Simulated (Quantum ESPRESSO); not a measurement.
# Bilayer BN: surface electronic structure, part 4 of 6

How far below the vacuum do the levels of bilayer BN lie, and where along the normal do they sit?

Quantum ESPRESSO 7.5; DFT, PBEsol, plane waves, ultrasoft GBRV pseudopotentials, scalar-relativistic.

So far. Step 2 (The crystal that the slab is cut from: self-consistent …): At this level the gap is 4.19 eV on the k-mesh of the self-consistent run, which can miss the band edges.

## 5. Relaxing the atoms

System of this step: BN. The cell holds 4 atoms: 2 N and 2 B. Its edges and angles: a = 2.498 Å, b = 2.498 Å, c = 18.318 Å, α = 90.0°, β = 90.0°, γ = 120.0°. It derives from BN. How the cell was made: sheets cut from a layered crystal; 2 sheets. Regions: L1, 2 atoms (1 B and 1 N); L2, 2 atoms (1 B and 1 N). Vacuum lies along c.

Levels and vacuum steps follow bond lengths, so the atoms are relaxed first. A dispersion term is on, which sets the spacing of the sheets.

relax.in reads:

```
&control
  calculation = 'relax'
  prefix = 'pes'
  outdir = './tmp'
  pseudo_dir = './pp'
  tprnfor = .true.
  nstep = 45
  forc_conv_thr = 0.00117
/
&system
  ibrav = 0
  nat = 4
  ntyp = 2
  ecutwfc = 40.0
  ecutrho = 200.0
  occupations = 'smearing'
  nbnd = 16
  smearing = 'fd'
  degauss = 0.00147
  vdw_corr = 'dft-d3'
  dftd3_version = 4
/
&electrons
  conv_thr = 2.4e-08
  mixing_beta = 0.3
  electron_maxstep = 120
  mixing_mode = 'local-TF'
/
&ions
/
ATOMIC_SPECIES
N 14.0070 n_pbesol_v1.2.uspp.F.UPF
B 10.8100 b_pbesol_v1.4.uspp.F.UPF
CELL_PARAMETERS angstrom
 2.498240000 0.000000000 0.000000000
 -1.249120000 2.163539305 0.000000000
 0.000000000 0.000000000 18.317850000
ATOMIC_POSITIONS crystal
N 0.333333333 0.666666667 0.590563303
B 0.666666667 0.333333333 0.590563303
N 0.666666667 0.333333333 0.409436697
B 0.333333333 0.666666667 0.409436697
K_POINTS automatic
12 12 1 0 0 0
```

Command:

```sh
> OMP_NUM_THREADS=1 mpirun -n 4 pw.x -nk 4 -in relax.in > relax.out
```

Log:

```text
[banner, memory and clock lines left out]
Program PWSCF v.7.5 starts

          URL

     Message from routine setup:
     using ibrav=0 with symmetry is DISCOURAGED, use correct ibrav instead

     G-vector sticks info

     bravais-lattice index     =            0
     lattice parameter (alat)  =       4.7210  a.u.
     unit-cell volume          =     668.1440 (a.u.)^3
     number of atoms/cell      =            4
     number of atomic types    =            2
     number of electrons       =        16.00
     number of Kohn-Sham states=           16
     kinetic-energy cutoff     =      40.0000  Ry
     charge density cutoff     =     200.0000  Ry
     scf convergence threshold =      2.4E-08
     mixing beta               =       0.3000
     number of iterations used =            8  local-TF  mixing
     energy convergence thresh.=      1.0E-04
     force convergence thresh. =      1.2E-03
     Exchange-correlation= SLA  PW   PSX  PSC
                           (   1   4  10   8   0   0   0)
     nstep                     =           45

     celldm(1)=   4.720989  celldm(2)=   0.000000  celldm(3)=   0.000000
     celldm(4)=   0.000000  celldm(5)=   0.000000  celldm(6)=   0.000000

     crystal axes: (cart. coord. in units of alat)
               a(1) = (   1.000000   0.000000   0.000000 )
               a(2) = (  -0.500000   0.866025   0.000000 )
               a(3) = (   0.000000   0.000000   7.332302 )

     reciprocal axes: (cart. coord. in units 2 pi/alat)
               b(1) = (  1.000000  0.577350 -0.000000 )
               b(2) = (  0.000000  1.154701  0.000000 )
               b(3) = (  0.000000 -0.000000  0.136383 )

     PseudoPot. # 1 for N  read from file:
     ./pp/n_pbesol_v1.2.uspp.F.UPF
     Pseudo is Ultrasoft + core correction, Zval =  5.0
     Generated by new atomic code, or converted to UPF format
     Using radial grid of  729 points,  4 beta functions with:
                l(1) =   0
                l(2) =   0
                l(3) =   1
                l(4) =   1
     Q(r) pseudized with  8 coefficients,  rinner =    0.900   0.900   0.900

     PseudoPot. # 2 for B  read from file:
     ./pp/b_pbesol_v1.4.uspp.F.UPF
     Pseudo is Ultrasoft + core correction, Zval =  3.0
     Generated by new atomic code, or converted to UPF format
     Using radial grid of  781 points,  4 beta functions with:
                l(1) =   0
                l(2) =   0
                l(3) =   1
                l(4) =   1
     Q(r) pseudized with  8 coefficients,  rinner =    1.100   1.100   1.100

     atomic species   valence    mass     pseudopotential
     N                 5.00    14.00700     N ( 1.00)
     B                 3.00    10.81000     B ( 1.00)

     12 Sym. Ops., with inversion, found

   Cartesian axes

     site n.     atom                  positions (alat units)
         1        N      tau(   1) = (  -0.0000000   0.5773503   4.3301885  )
         2        B      tau(   2) = (   0.5000000   0.2886751   4.3301885  )
         3        N      tau(   3) = (   0.5000000   0.2886751   3.0021135  )
         4        B      tau(   4) = (  -0.0000000   0.5773503   3.0021135  )

     DFT-D3 Dispersion Correction (3-body terms):
       Reference C6 values for interpolation:

         atom   Coordination number   C6
         B          0.000           214.36
         B          0.971           150.74
         B          1.944           106.23
         B          2.913            62.89
         B          4.586            56.06
         N          0.000            50.54
         N          0.994            44.25
         N          2.014            39.35
         N          2.990            31.16

       Values used:

         atom   Coordination number  R0_AB[au]  C6      C8
         N          3.144            2.478     31.21    688.61
         B          3.353            3.039     62.88   2505.54
         N          3.144            2.478     31.21    688.61
         B          3.353            3.039     62.88   2505.54

         Molecular C6 ( Ry / a.u.^6 ) =       724.19

     number of k points=    19  Fermi-Dirac smearing, width (Ry)=  0.0015
                       cart. coord. in units 2pi/alat
        k(    1) = (   0.0000000   0.0000000   0.0000000), wk =   0.0138889
        k(    2) = (   0.0000000   0.0962250   0.0000000), wk =   0.0833333
        k(    3) = (   0.0000000   0.1924501   0.0000000), wk =   0.0833333
        k(    4) = (   0.0000000   0.2886751   0.0000000), wk =   0.0833333
        k(    5) = (   0.0000000   0.3849002   0.0000000), wk =   0.0833333
        k(    6) = (   0.0000000   0.4811252   0.0000000), wk =   0.0833333
        k(    7) = (   0.0000000  -0.5773503   0.0000000), wk =   0.0416667
        k(    8) = (   0.0833333   0.1443376   0.0000000), wk =   0.0833333
        k(    9) = (   0.0833333   0.2405626   0.0000000), wk =   0.1666667
        k(   10) = (   0.0833333   0.3367877   0.0000000), wk =   0.1666667
        k(   11) = (   0.0833333   0.4330127   0.0000000), wk =   0.1666667
        k(   12) = (   0.0833333   0.5292377   0.0000000), wk =   0.1666667
        k(   13) = (   0.1666667   0.2886751   0.0000000), wk =   0.0833333
        k(   14) = (   0.1666667   0.3849002   0.0000000), wk =   0.1666667
        k(   15) = (   0.1666667   0.4811252   0.0000000), wk =   0.1666667
        k(   16) = (   0.1666667   0.5773503   0.0000000), wk =   0.0833333
        k(   17) = (   0.2500000   0.4330127   0.0000000), wk =   0.0833333
        k(   18) = (   0.2500000   0.5292377   0.0000000), wk =   0.1666667
        k(   19) = (   0.3333333   0.5773503   0.0000000), wk =   0.0277778

     Dense  grid:    32039 G-vectors     FFT dimensions: (  24,  24, 160)

     Smooth grid:    22951 G-vectors     FFT dimensions: (  20,  20, 144)

     Initial potential from superposition of free atoms

     starting charge      15.9994, renormalised to      16.0000

     negative rho (up, down):  3.506E-05 0.000E+00
     Starting wfcs are   16 randomized atomic wfcs

     per-process dynamical memory:    32.1 Mb

     Self-consistent Calculation

     iteration #  1     ecut=    40.00 Ry     beta= 0.30
     Davidson diagonalization with overlap
     ethr =  1.00E-02,  avg # of iterations =  7.6

     negative rho (up, down):  3.591E-08 0.000E+00

     total energy              =     -53.42728590 Ry
     estimated scf accuracy    <       0.76667396 Ry

     iteration #  2     ecut=    40.00 Ry     beta= 0.30
     Davidson diagonalization with overlap
     ethr =  4.79E-03,  avg # of iterations =  1.0

     total energy              =     -53.27705041 Ry
[...]
k = 0.0833 0.1443 0.0000 (  2845 PWs)   bands (ev):

   -19.3807 -19.2352  -7.3571  -6.3072  -4.8363  -4.8272  -4.1435  -4.1222
     3.4517   3.9865   4.4593   6.0046   6.0401   7.8985   9.0219   9.4632

          k = 0.0833 0.2406 0.0000 (  2847 PWs)   bands (ev):

[...]
k = 0.0833 0.3368 0.0000 (  2851 PWs)   bands (ev):

[...]
k = 0.0833 0.4330 0.0000 (  2860 PWs)   bands (ev):

[...]
k = 0.0833 0.5292 0.0000 (  2864 PWs)   bands (ev):

[...]
k = 0.1667 0.2887 0.0000 (  2857 PWs)   bands (ev):

[...]
k = 0.1667 0.3849 0.0000 (  2851 PWs)   bands (ev):

[...]
k = 0.1667 0.4811 0.0000 (  2854 PWs)   bands (ev):

[...]
k = 0.1667 0.5774 0.0000 (  2852 PWs)   bands (ev):

[...]
k = 0.2500 0.4330 0.0000 (  2849 PWs)   bands (ev):

[...]
the Fermi energy is     1.1699 ev

!    total energy              =     -53.30642906 Ry
     estimated scf accuracy    <       0.00000001 Ry
     smearing contrib. (-TS)   =       0.00000000 Ry
     internal energy E=F+TS    =     -53.30642906 Ry

     The total energy is F=E-TS. E is the sum of the following terms:
     one-electron contribution =    -454.75700003 Ry
     hartree contribution      =     231.68051456 Ry
     xc contribution           =     -16.77461644 Ry
     ewald contribution        =     186.56444359 Ry
     DFT-D3 Dispersion         =      -0.01977073 Ry

     convergence has been achieved in  15 iterations

     negative rho (up, down):  2.493E-04 0.000E+00

     Forces acting on atoms (cartesian axes, Ry/au):

     atom    1 type  1   force =     0.00000000    0.00000000    0.00141524
     atom    2 type  2   force =     0.00000000   -0.00000000   -0.00176040
     atom    3 type  1   force =     0.00000000    0.00000000   -0.00141524
     atom    4 type  2   force =    -0.00000000   -0.00000000    0.00176040

     Total force =     0.003194     Total SCF correction =     0.000025

     BFGS Geometry Optimization
     Energy error            =      1.0E-05 Ry
     Gradient error          =      1.8E-03 Ry/Bohr

     number of scf cycles    =   1
     number of bfgs steps    =   0

     energy             new  =     -53.3064290603 Ry

     new trust radius        =       0.0017603957 bohr
     new conv_thr            =       0.0000000240 Ry

ATOMIC_POSITIONS (crystal)
N                0.3333333330        0.6666666670        0.5906041874
B                0.6666666670        0.3333333330        0.5905124476
N                0.6666666670        0.3333333330        0.4093958126
B                0.3333333330        0.6666666670        0.4094875524

     XML data file
     NEW-OLD atomic charge density approx. for the potential

     negative rho (up, down):  2.501E-04 0.000E+00

     per-process dynamical memory:    35.8 Mb

     Self-consistent Calculation

     iteration #  1     ecut=    40.00 Ry     beta= 0.30
     Davidson diagonalization with overlap
     ethr =  1.00E-06,  avg # of iterations =  2.0

     Threshold (ethr) on eigenvalues was too large:
     Diagonalizing with lowered threshold

     Davidson diagonalization with overlap
     ethr =  7.86E-09,  avg # of iterations =  2.0

     negative rho (up, down):  2.523E-04 0.000E+00

     total energy              =     -53.30643656 Ry
     estimated scf accuracy    <       0.00000141 Ry

     iteration #  2     ecut=    40.00 Ry     beta= 0.30
     Davidson diagonalization with overlap
     ethr =  8.81E-09,  avg # of iterations =  1.0

     negative rho (up, down):  2.622E-04 0.000E+00

     total energy              =     -53.30643614 Ry
     estimated scf accuracy    <       0.00000096 Ry

     iteration #  3     ecut=    40.00 Ry     beta= 0.30
     Davidson diagonalization with overlap
     ethr =  6.01E-09,  avg # of iterations =  2.0

     negative rho (up, down):  2.603E-04 0.000E+00

     total energy              =     -53.30643629 Ry
     estimated scf accuracy    <       0.00000008 Ry

     iteration #  4     ecut=    40.00 Ry     beta= 0.30
     Davidson diagonalization with overlap
     ethr =  4.73E-10,  avg # of iterations =  1.0

     negative rho (up, down):  2.606E-04 0.000E+00

     total energy              =     -53.30643629 Ry
     estimated scf accuracy    <       0.00000004 Ry

     iteration #  5     ecut=    40.00 Ry     beta= 0.30
     Davidson diagonalization with overlap
     ethr =  2.58E-10,  avg # of iterations =  1.9

     negative rho (up, down):  2.490E-04 0.000E+00

     End of self-consistent calculation

[...]
k = 0.0000-0.5774 0.0000 (  2864 PWs)   bands (ev):

[...]
k = 0.0833 0.5292 0.0000 (  2864 PWs)   bands (ev):

[...]
k = 0.1667 0.2887 0.0000 (  2857 PWs)   bands (ev):

[...]
k = 0.1667 0.3849 0.0000 (  2851 PWs)   bands (ev):

[...]
k = 0.1667 0.4811 0.0000 (  2854 PWs)   bands (ev):

[...]
k = 0.1667 0.5774 0.0000 (  2852 PWs)   bands (ev):

   -16.3387 -16.3075 -10.6901 -10.6498  -7.5587  -7.5203  -2.8421  -2.4006
     2.5207   3.0309   9.4352   9.8782  10.6019  11.1062  11.1888  11.8562

          k = 0.2500 0.4330 0.0000 (  2849 PWs)   bands (ev):

   -16.7366 -16.6628  -9.6958  -9.6764  -7.9482  -7.9236  -3.5433  -2.8668
     3.5431   3.8420   8.4513   9.1579   9.6330  10.2689  11.0448  11.4742

          k = 0.2500 0.5292 0.0000 (  2846 PWs)   bands (ev):

   -16.1919 -16.1575 -10.2531 -10.2035  -8.5561  -8.5271  -2.5950  -2.2067
     2.7167   3.0008   9.6728  10.2005  10.7333  11.5319  11.6503  12.0794

          k = 0.3333 0.5774 0.0000 (  2853 PWs)   bands (ev):

   -15.9735 -15.9735 -10.0928 -10.0098  -9.1966  -9.1966  -2.0785  -2.0785
     2.6412   2.6412   9.1750  11.1615  11.3941  11.3941  12.3781  13.6680

     the Fermi energy is     1.1721 ev

!    total energy              =     -53.30643631 Ry
     estimated scf accuracy    <          6.4E-09 Ry
     smearing contrib. (-TS)   =       0.00000000 Ry
     internal energy E=F+TS    =     -53.30643631 Ry

     The total energy is F=E-TS. E is the sum of the following terms:
     one-electron contribution =    -454.72767788 Ry
     hartree contribution      =     231.66318284 Ry
     xc contribution           =     -16.77464059 Ry
     ewald contribution        =     186.55247136 Ry
     DFT-D3 Dispersion         =      -0.01977204 Ry

     convergence has been achieved in   5 iterations

     negative rho (up, down):  2.490E-04 0.000E+00

     Forces acting on atoms (cartesian axes, Ry/au):

     atom    1 type  1   force =    -0.00000000    0.00000000    0.00047856
     atom    2 type  2   force =     0.00000000    0.00000000   -0.00083948
     atom    3 type  1   force =     0.00000000    0.00000000   -0.00047856
     atom    4 type  2   force =     0.00000000    0.00000000    0.00083948

     Total force =     0.001367     Total SCF correction =     0.000063
     Energy error            =      7.3E-06 Ry
     Gradient error          =      8.4E-04 Ry/Bohr

     bfgs converged in   2 scf cycles and   1 bfgs steps
     (criteria: energy <  1.0E-04 Ry, force <  1.2E-03 Ry/Bohr)

     End of BFGS Geometry Optimization

     Final energy             =     -53.3064363104 Ry

     File ./tmp/pes.bfgs deleted, as requested
Begin final coordinates

ATOMIC_POSITIONS (crystal)
N                0.3333333330        0.6666666670        0.5906041874
B                0.6666666670        0.3333333330        0.5905124476
N                0.6666666670        0.3333333330        0.4093958126
B                0.3333333330        0.6666666670        0.4094875524
End final coordinates

     XML data file, charge density, pseudopotentials, collected wavefunctions

                                        0.00s GPU  (     492 calls)
```

Elapsed: 24 s, on 4 MPI ranks of Intel Xeon at 2.50GHz (Skylake/Cascade Lake), shared host.

Hardly anything moved in the relaxation; the energy changed by under 0.2 meV an atom.

Numbers from this step:

```yaml
free_energy: -725.2710 eV
fermi_energy: 1.172 eV
gap_on_the_k_mesh: 4.436 eV
```

(Continued in part 5 of 6.)

[Logs are printed without paths, hosts, clocks, repeated set-up lines and the standing remarks that a program may print on its own settings, such as how far it seeks lower states.]

[Hosts, paths, dates, database ids (printed as entryN), source tags and the programs' standing remarks are cut or masked in the printed files.]

[Maps of the electrostatic potential energy from the unnamed code leave out the sawtooth potential of an applied field or a dipole correction, so their vacuum need not be flat; work functions include it.]
